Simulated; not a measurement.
# V_Hf (0) in a 96-atom cell of HfO2 (P2_1/c), part 2 of 2

How does the lattice of HfO2 (P2_1/c) respond to V_Hf at charge 0, and which states lie at the filling edge? The model is a cell of 96 host atoms with 1 Hf taken out.

Plane-wave PAW DFT, r2SCAN; relaxation and single points of a defect supercell.

So far: The starting structure; Relaxation, r2SCAN.

## Step 3: Single point

Level of this step: plane-wave PAW DFT, r2SCAN; single point of a neutral defect supercell on the structure relaxed with r2SCAN; PAW set soft_1.

Defect states can disperse in a cell of this size, so the energy is taken again at a 2×2×2 shifted mesh, on the relaxed structure. This run also reports how far each state near the gap is spread, and the spin density at the nuclei.

The sampling is now a 2×2×2 shifted mesh.

q0_M2.point/input.yaml

```yaml
crystal:
  checkpoint: "../q0_M2.relax.run"
  host: checkpoint
basis:
  ecutwfc: 500
  xc_grid: 2
hamiltonian:
  xc: r2scan
  pseudopotentials: { kind: paw, paw: { folder: soft_1 } }
kpoints:
  mp_grid: { grid: [2, 2, 2], shift: [0.5, 0.5, 0.5] }
magnetization:
  spin_polarized: true
  initial_magnetization: 2
  spin_locking: { lock_magnetization: hard }
scf:
  occupations: { method: fermi_dirac, width: 0.01 }
  max_iter: 100
output:
  forces: true
  eigenvalues: true
  charged_corrections:
    epsilon: [[5.04, 0.0, 0.14], [0.0, 5.07, 0.0], [0.14, 0.0, 4.75]]
    static_epsilon: [[20.65, 0.0, 1.35], [0.0, 18.84, 0.0], [1.35, 0.0, 15.26]]
    defect_position: [0.638089, 0.520914, 0.604131]
  eigenstates: { localisation: true }
  populations: true
  efg: {}
  band_densities: [{ bands: [v1, v1] }, { bands: [c1, c1] }]
  write_density: true
  write_potential: true
  volumetric_format: npy
checkpoint:
  read: "../q0_M2.relax.run"
  write: "../q0_M2.point.run"
  compress: false
  write_wavefunctions: false
  write_every: 100000
```

Started as:

```sh
$ dft run input.yaml --threads 10 --pin off --max-ram 37683MiB --backend cuda --events-out ev --progress --plain --runs-dir out
```

Numbers of over 12 decimals in the logs are rounded to 6 here.

Output:

```text
[...]
crystal.checkpoint: the structure is that of <dir>, a `relax` run, at its step 12: its result, under r2scan at a charge of 0 e; 95 atoms read, 0 with a starting moment; crystal.structure_sha256 for this input is
Hf: output.efg is read without spin–orbit coupling, which moves field gradients at and beside such atoms by some per cent and up to a factor of two; PAW files take it under magnetization.noncollinear and magnetization.spin_orbit
[...]
GPU FFT provider: cuFFT
GPU libraries: cuBLAS 13.8.2, cuFFT 12.4.0, cuSOLVER 12.3.4
Crystal: 95 atoms, lattice volume = 1107.655 Å³
Basis set: ecut = 500 eV, 28081 PW (Γ), exchange–correlation on 150×160×160 points (8 copies of the dense FFT grid, shifted against one another)
Bands: 716, of which v1, the nominal top of the filled ones, is band 595 counted from 1 (594 counted from 0)
Symmetry: 1 space group operations
[...]
k-points: 4 of 8 (time reversal used)
[...]
Stability of the state it starts from, as read at its close in the collinear treatment: not read, because the mixer in use, unlike msr1, does not test its closes by its own steps (another_mixer); its run was given moments
Starting moments: Σ|m| = 2 μB on 95 of 95 sites; this step starts from the density that it was given
[...]
GPU buffer pool allocated for 480000 grid points (all kernels)
[...]
SCF iter   9: F=-524317.562656 eV  HF=-524317.562656 eV  |F-HF|=4.89e-9  |Δ(HF+E_count)|=   4.31e-8  Δρ=1.56e-6 (↑1.09e-6 ↓1.56e-6)  dr2=4.75e-8  dr2_τ=6.92e-10  dr2_m=2.65e-9  M=2.000 μB ∫|m|=4.453 μB  ethr=8.40e-12  ⟨swp⟩=9.8  Hψ=43014  notcnv=0
SCF 1 converged in 9 iterations: F = -524317.562656 eV  dr2 = 4.75e-8
[...]
some or all of what a close reads of its open shells is tried by no SCF: some or all of their fillings by name were not asked, since the model of its bands would take too long in so large a cell. [...]
this state was not tested for a lower state beside it, because the mixer in use, unlike msr1, does not test its closes by its own steps (another_mixer; see scf.mixing.algorithm and scf.lower_state_search)
SCF converged after 9 iterations
Magnetization: 2.0000 μB (596.0000 up, 594.0000 down)
Absolute magnetization: 4.4641 μB (∫|ρ↑−ρ↓|, with the PAW one-centre terms)
[...]
Per-site moments (μB) at R_I (Å): [(0.00247511, 0.838765), (-0.00069535, 0.837770), (7.278909869638037e-5, 0.840541), [... 92 left out ...]
Free energy (F): -524317.562656 eV
[...]
Internal energy: -524317.562655 eV  (E = F + TS)
E sigma→0 (E₀):  -524317.562655 eV
Entropy (-TS):   -0.000000 eV (-0.000 meV/atom)
Fermi energy:    12.220662 (↑ 12.544469, ↓ 12.220220) eV
[...]
--- Forces (eV/Å), atoms counted from 1 ---
  atom   1  Hf     0.00677767    -0.00722060    -0.00192213
  atom   2  Hf     0.00219511    -0.00351941     0.00579684
  [... 19 atoms left out ...]
  atom  22  O      0.00332014     0.00156778     0.00022940
  [... 27 atoms left out ...]
  atom  50  Hf     0.00014768     0.00037084    -0.00009119
  [... 2 atoms left out ...]
  atom  53  O      0.00453705     0.00255897    -0.00571161
  [... 9 atoms left out ...]
  atom  63  Hf    -0.01198430    -0.00314886     0.01329633
  [... 4 atoms left out ...]
  atom  68  O     -0.00123456    -0.00975285     0.00373477
  [... 15 atoms left out ...]
  atom  84  O      0.00006257    -0.00060732    -0.00023797
  [... 4 atoms left out ...]
  atom  89  O      0.00468428     0.00401823    -0.00557344
  atom  90  O      0.00271428    -0.01164557    -0.00009813
  [... 1 atom left out ...]
  atom  92  O     -0.00098946    -0.00009592     0.00265965
  [... 3 atoms left out ...]
  max |Σ_I F_I| component: 5.40e-3 eV/Å
--- PAW observables at the nuclei: V_zz in 10²¹ V/m², potentials from the cell's mean, atoms counted from 1 ---
  [... 2 lines on atoms farther from the defect left out ...]
  atom   2  Hf V_zz =   -12.441934   η = 0.7239   by run symmetry: allowed
            electrostatic potential = -14184.402082 V   contact ρ = 8672079.007124 e/Å³   contact ρ_s (e/Å³): all electrons -0.037287, valence -0.046885
  [... 38 lines on atoms farther from the defect left out ...]
  atom  22  O  V_zz =   +20.421145   η = 0.2215   by run symmetry: allowed
[...]
atom  50  Hf V_zz =   -13.081624   η = 0.4952   by run symmetry: allowed
[...]
atom  53  O  V_zz =    +1.524152   η = 0.7803   by run symmetry: allowed
[...]
atom  63  Hf V_zz =   -11.079641   η = 0.7150   by run symmetry: allowed
[...]
atom  68  O  V_zz =    +3.597202   η = 0.5000   by run symmetry: allowed
[...]
atom  84  O  V_zz =   +17.459555   η = 0.3161   by run symmetry: allowed
[...]
atom  89  O  V_zz =   +13.695943   η = 0.0429   by run symmetry: allowed
[...]
atom  90  O  V_zz =    -1.624603   η = 0.3541   by run symmetry: allowed
[...]
atom  92  O  V_zz =   +21.398599   η = 0.1709   by run symmetry: allowed
[...]
--- Band table (eV; the first three rows and the last of 8) ---
[...]
[... further k-points left out ...]
--- Löwdin populations: 95 sites ---
  site symbol       q [e]    m [muB]
     0     Hf     24.4901     0.0049
     1     Hf     24.4839    -0.0118
  [... 19 atoms left out ...]
    21      O      6.4170     0.8232
  [... 27 atoms left out ...]
    49     Hf     24.4710    -0.0012
  [... 2 atoms left out ...]
    52      O      6.6661     0.0037
  [... 9 atoms left out ...]
    62     Hf     24.4702    -0.0050
  [... 4 atoms left out ...]
    67      O      6.6519     0.1457
  [... 15 atoms left out ...]
    83      O      6.4401    -0.7060
  [... 4 atoms left out ...]
    88      O      6.4895     0.6165
    89      O      6.6705     0.0238
  [... 1 atom left out ...]
    91      O      6.4130     0.8901
  [... 3 atoms left out ...]
  spilling = 0.002700 (of n_electrons = 1190.000000)
--- Band densities, each state counted as filled ---
  window                                       electrons  max residual (eV)  cut levels
  bands: [v1, v1]                    1.000000 + 1.000000             2.9e-4           0
  bands: [c1, c1]                    1.000000 + 1.000000             3.9e-4           0
```

Run time: 31 s. Hardware: 1 × NVIDIA H100 80GB HBM3 with 10 threads of AMD EPYC 7R13 (Zen 3), shared host; peak memory 5.2 GiB.

In the SCF lines HF is the Harris–Foulkes energy and dr2 the Hartree energy of the density residual, in eV; the loop may stop once dr2 is under the threshold and the program's other checks hold. Hψ counts applications of the Hamiltonian.

Under r2SCAN at a 2×2×2 shifted mesh the largest force component on this structure is 0.02 eV/Å.

From eigenstates.tsv, first k-point; energies on the run's zero. The participation number counts the atoms that a state is spread over, of 95; bands count from 0.

```
spin  band  energy (eV)  occupation  participation  largest share on  share
down   588       11.718        1.00           45.0               O53   0.05
down   589       11.769        1.00           18.4               O90   0.14
down   590       11.793        1.00           36.8               O45   0.06
down   591       11.877        1.00           24.9               O72   0.08
down   592       11.921        1.00           14.1               O68   0.21
down   593       12.055        1.00           20.6               O71   0.09
down   594       12.379        0.00            3.5               O89   0.51
down   595       13.056        0.00            3.7               O92   0.42
down   596       13.402        0.00            3.6               O22   0.42
down   597       16.929        0.00           53.4              Hf52   0.04
down   598       17.021        0.00           51.1              Hf74   0.04
  up   590       11.696        1.00           36.2               O53   0.06
  up   591       11.735        1.00           24.3               O53   0.10
  up   592       11.780        1.00           37.1               O53   0.08
  up   593       11.819        1.00           18.3               O71   0.15
  up   594       11.906        1.00           16.7               O60   0.11
  up   595       12.030        1.00           19.1               O59   0.08
  up   596       13.053        0.00            2.5               O84   0.59
  up   597       16.923        0.00           53.5              Hf37   0.04
  up   598       17.007        0.00           50.5              Hf39   0.04
  up   599       17.151        0.00           56.3              Hf27   0.04
  up   600       17.251        0.00           55.2               Hf3   0.05
```

Under r2SCAN at the first k-point of a 2×2×2 shifted mesh, the highest filled state is spin down, spread over 21 of 95 atoms, and the lowest empty one, 0.32 eV above it, is spin down, spread over 3 of 95 atoms.

Valence electrons by atom (Löwdin), nearest atoms first, with the excess over far atoms of the same element, which can also hold differences between inequivalent host sites (the log counts sites from 0):

```
atom  distance from the centre (Å)  electrons  excess
 O92                          2.10      6.413  -0.290
 O22                          2.20      6.417  -0.286
 O68                          2.29      6.652  -0.051
 O90                          2.37      6.671  -0.033
 O53                          2.38      6.666  -0.037
 O89                          2.43      6.490  -0.214
 O84                          2.49      6.440  -0.263
Hf63                          3.36     24.470  -0.026
```

The largest moments in the atoms' spheres: O92 0.78, O22 0.72, O84 -0.61, O89 0.55, O81 -0.24, O5 0.16 μB.

Spin density in the ab plane at fractional z = 0.604, through the centre, with atoms of Hf and O within 0.45 Å of it.

Ten even steps from '0' (-0.07 × 1e-1 e/Å³) to '9' (9.22 × 1e-1 e/Å³), each cell a mean:
```
00000000000000000000000000000
00000000000000000000000000000
00000000000000100000000000000
00000000000000000000000000000
00000000000000000000000000000
00000000000000000000000000000
00000000000000011000000000000
00000000000000000000000000000
00000000000000000000000000000
00000000000000000000000000000
00000000000000000000000000000
00000000000000000000000000000
00000000000112310000000000000
00000000000348920000000000000
00000000000111310000000000000
00000000000000000000000000000
00000000000000000000000000000
00000000000000000000000000000
00000000000000000000000000000
00000000000000000000000000000
00000000000000000000000000000
00000000000000000000000000000
00000000000000000000000000000
00000000000000000000000000000
```
Columns run along a (10.2 Å), rows up along b (10.4 Å). Atoms in or near the plane, at fractional coordinates: Hf at (0.13, 0.02), O at (0.44, 0.43), Hf at (0.35, 0.77), Hf at (0.14, 0.52), O at (0.46, 0.92), Hf at (0.86, 0.28), Hf at (0.64, 0.02), O at (0.97, 0.42), Hf at (0.86, 0.77), O at (0.96, 0.92).

Electrostatic potential energy in the ab plane at fractional z = 0.604, through the centre, with atoms of Hf and O within 0.45 Å of it. With pseudopotentials it is smooth inside the atoms' cores, unlike the true potential.

Ten even steps from '0' (-21 eV) to '9' (20 eV), each cell a mean:
```
55200147899974464100257899853
16644578888820047544678888600
38888888777730168888888777610
89999987532466799999987533566
99999986200037899999875100158
99999875100036889999874000047
89999886410257756899875200258
77888888765678734899987655678
87776778888899878999999888899
87421357899999999999999999999
85112026899999999999999999999
84023016899999999999999999999
56200047899731599999999999853
06644578888400189999999988600
28888888877621599999998777620
89999988654567899999987422467
99999987410147899999974100158
99999986200026899999874000158
89999887410147889999876311368
77888888755578868888888766788
87766788888889877766788888999
87421367899999986312478899999
74012037899999873011147899999
74023026899999862032047899999
```
Columns run along a (10.2 Å; values clipped at the 3rd and 97th percentile), rows up along b (10.4 Å). Atoms in or near the plane, at fractional coordinates: Hf at (0.13, 0.02), O at (0.44, 0.43), Hf at (0.35, 0.77), Hf at (0.14, 0.52), O at (0.46, 0.92), Hf at (0.86, 0.28), Hf at (0.64, 0.02), O at (0.97, 0.42), Hf at (0.86, 0.77), O at (0.96, 0.92).

Valence density in the ab plane at fractional z = 0.604, through the centre, with atoms of Hf and O within 0.45 Å of it. It is the smooth field of the valence electrons, not physical close to the nuclei.

Values in e/Å³, 13 rows by 16 columns, each cell a mean:
```
 2  2  5  1  0  0  1  3  2  2  5  1  0  0  1  3
 1  0  0  0  0  0  1  3  1  0  0  0  0  0  1  3
 0  0  0  0  1  9  4  0  0  0  0  0  1  9  5  0
 1  0  0  0  1  4  2  0  1  1  0  0  1  6  3  0
 1  1  0  0  0  0  0  0  1  1  0  0  0  0  0  0
 0  5 16  2  0  0  0  0  0  0  0  0  0  0  0  0
 1  7 24  3  0  0  1  1  0  0  0  0  0  0  0  1
 2  0  0  0  0  0  2  4  1  0  0  0  0  0  1  5
 0  0  0  0  0  1  1  1  0  0  0  0  1  3  2  1
 0  0  0  0  1  7  4  0  0  0  0  0  1  9  4  0
 1  0  0  0  0  1  1  0  1  0  0  0  0  1  0  0
 0  1  2  0  0  0  0  0  0  1  2  1  0  0  0  0
 0 12 32  3  0  0  0  0  0 10 34  4  0  0  0  0
```
Columns run along a (10.2 Å), rows up along b (10.4 Å). Atoms in or near the plane, at fractional coordinates: Hf at (0.13, 0.02), O at (0.44, 0.43), Hf at (0.35, 0.77), Hf at (0.14, 0.52), O at (0.46, 0.92), Hf at (0.86, 0.28), Hf at (0.64, 0.02), O at (0.97, 0.42), Hf at (0.86, 0.77), O at (0.96, 0.92).

From the caveats of place-levels on the r2SCAN run of this state at a 2×2×2 shifted mesh, each cut to its opening words:

- charge 0 (2 μB): the far atoms show a dipole or second moment of the defect's charge, for which the correction takes or leaves out 0.082 eV: further moments aren't read, and [...]
- charge 0 (2 μB): its displacements don't fall off away from the defect: farther atoms stand 0.019 Å off the host's places
- charge 0 (2 μB): flagged: stability check not made

## Step 4: What came out

```yaml
charge: 0
total_moment: 2.00 μB, locked in the input
energy_gained_in_the_first_finished_relaxation_of_this_state_as_set_up: 3.55 eV, from the randomly displaced start
largest_displacement_from_the_ideal_sites: 0.47 Å
atoms_nearest_to_the_centre: O 2.10, O 2.20, O 2.29, O 2.37, O 2.38, O 2.43 Å
highest_filled_state_at_the_first_k_point: spin down, spread over 21 of 95 atoms
lowest_empty_state_at_the_first_k_point: 0.32 eV above it, spin down, spread over 3 of 95 atoms
largest_moment_in_an_atom_s_sphere: 0.78 μB on O92; 1 other comes within a tenth of that
```

In words: At charge 0 the cell relaxes by 3.55 eV from its start (a figure that depends in part on that start) in its first finished relaxation; after the last one (r2SCAN) atoms stand up to 0.47 Å from the ideal sites; at the first k-point the highest filled state is spread over 21 of 95 atoms and the lowest empty one lies 0.32 eV above it. place-levels (r2SCAN) holds charge 0 at 2 μB (lowest) and 0 μB (1.22 eV over the lowest), and puts (0/−1) at 0.12 eV above the valence top, with a gap of 4.60 eV. The energy fell by 3.553 eV from the randomly displaced start; against the sites as typed, O84 ends farthest off, by 0.47 Å. Limits: r2SCAN makes the gap too small and tends to spread out bound carriers; spin–orbit coupling, which can matter with heavy atoms, is left out.

[Logs are printed without paths, hosts, clocks, repeated set-up lines and the standing remarks that a program may print on its own settings, such as how far it seeks lower states.]

[Hosts, paths, dates, database ids (printed as entryN), source tags and the programs' standing remarks are cut or masked in the printed files.]

[A defect's name tells the site on which it was built; relaxed atoms can leave that site.]

[For some hosts the program warned that the k-mesh of the response run may be too coarse for force constants and the static dielectric constant; such warnings are not shown here.]
